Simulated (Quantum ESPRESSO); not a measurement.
# RbCl (Fm-3m): thermal conductivity from displaced supercells, part 7 of 7

How well does the lattice of RbCl conduct heat, and how do the transport settings change the answer?

Measurements to reproduce:
- thermal conductivity 2.8 W/m/K near room temperature (given in “Combining the AFLOW GIBBS and Elastic Libraries to efficiently and robustly screen thermo-mechanical properties of solids”, 2017, arXiv:1611.05714)

Quantum ESPRESSO 7.5; DFT LDA, scalar-relativistic, plane waves, GBRV ultrasoft pseudopotentials.

So far, mean eps_inf: step 5 (Born charges and dielectric tensor) 2.52.

The database entry behind the starting cell differs from later determinations by our own check (about 0.5 % short), so it need not match the best structure at ambient conditions.

## Step 9: Forces on a displaced cell

One atom (for the harmonic constants) or a pair of atoms (for the cubic ones) is moved by a few hundredths of an ångström; the forces on all atoms give a column of force constants. The threshold is tight because the forces are small.

disp-00002.in

```
 &control
    calculation='scf',
    prefix='x',
    outdir='./tmp',
    pseudo_dir='./pseudo',
    tprnfor=.true.,
    disk_io='none',
 /
 &system
    ibrav=0,
    nat=54,
    ntyp=2,
    ecutwfc=40.0,
    ecutrho=240.0,
    occupations='fixed',
    nbnd=218,
 /
 &electrons
    conv_thr=1.0d-11,
    mixing_beta=0.7,
    electron_maxstep=100,
 /
ATOMIC_SPECIES
 Rb     85.4678  Rb.upf
 Cl     35.4500  Cl.upf
CELL_PARAMETERS angstrom
     0.000000000    9.561406344    9.561406344
     9.561406344    0.000000000    9.561406344
     9.561406344    9.561406344    0.000000000
ATOMIC_POSITIONS crystal
 Rb     0.000000000   0.000000000   0.000000000
 Rb     0.333333333   0.000000000   0.000000000
 Rb     0.666666667   0.000000000   0.000000000
 Rb     0.000000000   0.333333333   0.000000000
 Rb     0.333333333   0.333333333   0.000000000
 Rb     0.666666667   0.333333333   0.000000000
 Rb     0.000000000   0.666666667   0.000000000
 Rb     0.333333333   0.666666667   0.000000000
 Rb     0.666666667   0.666666667   0.000000000
 Rb     0.000000000   0.000000000   0.333333333
 Rb     0.333333333   0.000000000   0.333333333
 Rb     0.666666667   0.000000000   0.333333333
 Rb     0.000000000   0.333333333   0.333333333
 Rb     0.333333333   0.333333333   0.333333333
 Rb     0.666666667   0.333333333   0.333333333
 Rb     0.000000000   0.666666667   0.333333333
 Rb     0.333333333   0.666666667   0.333333333
 Rb     0.666666667   0.666666667   0.333333333
 Rb     0.000000000   0.000000000   0.666666667
 Rb     0.333333333   0.000000000   0.666666667
 Rb     0.666666667   0.000000000   0.666666667
 Rb     0.000000000   0.333333333   0.666666667
 Rb     0.333333333   0.333333333   0.666666667
 Rb     0.666666667   0.333333333   0.666666667
 Rb     0.000000000   0.666666667   0.666666667
 Rb     0.333333333   0.666666667   0.666666667
 Rb     0.666666667   0.666666667   0.666666667
 Cl     0.168885295   0.166666667   0.166666667
 Cl     0.500000000   0.166666667   0.166666667
 Cl     0.833333333   0.166666667   0.166666667
 Cl     0.166666667   0.500000000   0.166666667
 Cl     0.500000000   0.500000000   0.166666667
 Cl     0.833333333   0.500000000   0.166666667
 Cl     0.166666667   0.833333333   0.166666667
 Cl     0.500000000   0.833333333   0.166666667
 Cl     0.833333333   0.833333333   0.166666667
 Cl     0.166666667   0.166666667   0.500000000
 Cl     0.500000000   0.166666667   0.500000000
 Cl     0.833333333   0.166666667   0.500000000
 Cl     0.166666667   0.500000000   0.500000000
 Cl     0.500000000   0.500000000   0.500000000
 Cl     0.833333333   0.500000000   0.500000000
 Cl     0.166666667   0.833333333   0.500000000
 Cl     0.500000000   0.833333333   0.500000000
 Cl     0.833333333   0.833333333   0.500000000
 Cl     0.166666667   0.166666667   0.833333333
 Cl     0.500000000   0.166666667   0.833333333
 Cl     0.833333333   0.166666667   0.833333333
 Cl     0.166666667   0.500000000   0.833333333
 Cl     0.500000000   0.500000000   0.833333333
 Cl     0.833333333   0.500000000   0.833333333
 Cl     0.166666667   0.833333333   0.833333333
 Cl     0.500000000   0.833333333   0.833333333
 Cl     0.833333333   0.833333333   0.833333333
K_POINTS automatic
 2 2 2 0 0 0
```

Launch:

```console
OMP_NUM_THREADS=1 mpirun -n 2 pw.x -nk 2 -in disp-00002.in > disp-00002.out
```

Output:

```text
[banner, memory and clock lines left out]
Program PWSCF v.7.5

     Message from routine setup:
     using ibrav=0 with symmetry is DISCOURAGED, use correct ibrav instead

     G-vector sticks info

     bravais-lattice index     =            0
     lattice parameter (alat)  =      25.5526  a.u.
     unit-cell volume          =   11797.5526 (a.u.)^3
     number of atoms/cell      =           54
     number of atomic types    =            2
     number of electrons       =       432.00
     number of Kohn-Sham states=          218
     kinetic-energy cutoff     =      40.0000  Ry
     charge density cutoff     =     240.0000  Ry
     scf convergence threshold =      1.0E-11
     mixing beta               =       0.7000
     number of iterations used =            8  plain     mixing
     Exchange-correlation=  SLA  PZ   NOGX NOGC
                           (   1   1   0   0   0   0   0)

     celldm(1)=  25.552632  celldm(2)=   0.000000  celldm(3)=   0.000000
     celldm(4)=   0.000000  celldm(5)=   0.000000  celldm(6)=   0.000000

     crystal axes: (cart. coord. in units of alat)
               a(1) = (   0.000000   0.707107   0.707107 )
               a(2) = (   0.707107   0.000000   0.707107 )
               a(3) = (   0.707107   0.707107   0.000000 )

     reciprocal axes: (cart. coord. in units 2 pi/alat)
               b(1) = ( -0.707107  0.707107  0.707107 )
               b(2) = (  0.707107 -0.707107  0.707107 )
               b(3) = (  0.707107  0.707107 -0.707107 )

     PseudoPot. # 1 for Rb read from file:
     ./pseudo/Rb.upf
     Pseudo is Ultrasoft + core correction, Zval =  9.0
     Using radial grid of  881 points,  6 beta functions with:
                l(1) =   0
                l(2) =   0
                l(3) =   1
[...]
Q(r) pseudized with  8 coefficients,  rinner =    1.900   1.900   1.900
                                                       1.900   1.900

     PseudoPot. # 2 for Cl read from file:
     ./pseudo/Cl.upf
     Pseudo is Ultrasoft + core correction, Zval =  7.0
     Using radial grid of  909 points,  6 beta functions with:
[...]
l(5) =   2
                l(6) =   2
     Q(r) pseudized with  8 coefficients,  rinner =    1.300   1.300   1.300
                                                       1.300   1.300

     atomic species   valence    mass     pseudopotential
     Rb                9.00    85.46780     Rb( 1.00)
     Cl                7.00    35.45000     Cl( 1.00)

      4 Sym. Ops. (no inversion) found ( 2 have fractional translation)

   Cartesian axes

     site n.     atom                  positions (alat units)
         1        Rb     tau(   1) = (   0.0000000   0.0000000   0.0000000  )
         2        Rb     tau(   2) = (   0.0000000   0.2357023   0.2357023  )
         3        Rb     tau(   3) = (   0.0000000   0.4714045   0.4714045  )
[...]
26        Rb     tau(  26) = (   0.9428090   0.7071068   0.7071068  )
        27        Rb     tau(  27) = (   0.9428090   0.9428090   0.9428090  )
        28        Cl     tau(  28) = (   0.2357023   0.2372711   0.2372711  )
        29        Cl     tau(  29) = (   0.2357023   0.4714045   0.4714045  )
        30        Cl     tau(  30) = (   0.2357023   0.7071068   0.7071068  )
[...]
53        Cl     tau(  53) = (   1.1785113   0.9428090   0.9428090  )
        54        Cl     tau(  54) = (   1.1785113   1.1785113   1.1785113  )

     number of k points=     5
                       cart. coord. in units 2pi/alat
        k(    1) = (   0.0000000   0.0000000   0.0000000), wk =   0.2500000
        k(    2) = (  -0.3535534  -0.3535534   0.3535534), wk =   0.5000000
        k(    3) = (  -0.7071068   0.0000000   0.0000000), wk =   0.2500000
        k(    4) = (  -0.3535534  -0.3535534  -0.3535534), wk =   0.5000000
        k(    5) = (   0.0000000  -0.7071068   0.0000000), wk =   0.5000000

     Dense  grid:   739765 G-vectors     FFT dimensions: ( 135, 135, 135)

     Smooth grid:   403717 G-vectors     FFT dimensions: ( 108, 108, 108)

     Initial potential from superposition of free atoms

     starting charge     418.3816, renormalised to     432.0000

     negative rho (up, down):  2.181E+00 0.000E+00
     Starting wfcs are  378 randomized atomic wfcs

     per-process dynamical memory:  1819.8 Mb

     Self-consistent Calculation

     iteration #  1     ecut=    40.00 Ry     beta= 0.70
     Davidson diagonalization with overlap
     ethr =  1.00E-02,  avg # of iterations =  2.0

     Threshold (ethr) on eigenvalues was too large:
     Diagonalizing with lowered threshold

     Davidson diagonalization with overlap
     ethr =  4.34E-04,  avg # of iterations =  1.2

     negative rho (up, down):  2.091E+00 0.000E+00

     total energy              =   -2344.06644821 Ry
     estimated scf accuracy    <       1.93257192 Ry

     iteration #  2     ecut=    40.00 Ry     beta= 0.70
     Davidson diagonalization with overlap
     ethr =  4.47E-04,  avg # of iterations =  2.0

     negative rho (up, down):  2.108E+00 0.000E+00

     total energy              =   -2344.60526463 Ry
     estimated scf accuracy    <       0.40132465 Ry

     iteration #  3     ecut=    40.00 Ry     beta= 0.70
     Davidson diagonalization with overlap
     ethr =  9.29E-05,  avg # of iterations =  2.0

     negative rho (up, down):  2.109E+00 0.000E+00

     total energy              =   -2344.68727916 Ry
     estimated scf accuracy    <       0.00815937 Ry

     iteration #  4     ecut=    40.00 Ry     beta= 0.70
     Davidson diagonalization with overlap

prterun noticed that process rank 0 with PID 15163 on node (host) exited on
signal 9 (Killed).
```

Run time: 14 min. Hardware: 2 MPI ranks of Arm Neoverse V2, shared host.

The run ended with an error.

## Step 10: Outcome

```yaml
kappa_at_300_k: not obtained
```

**Reading.** The third-order batch did not finish on sound settings.

[Logs are printed without paths, hosts, clocks, repeated set-up lines and the standing remarks that a program may print on its own settings, such as how far it seeks lower states.]

[Hosts, paths, dates, database ids (printed as entryN), source tags and the programs' standing remarks are cut or masked in the printed files.]

[A step with changed settings may run another functional than the one named; its input shows which.]

[Of the runs on displaced cells, only some may be shown.]
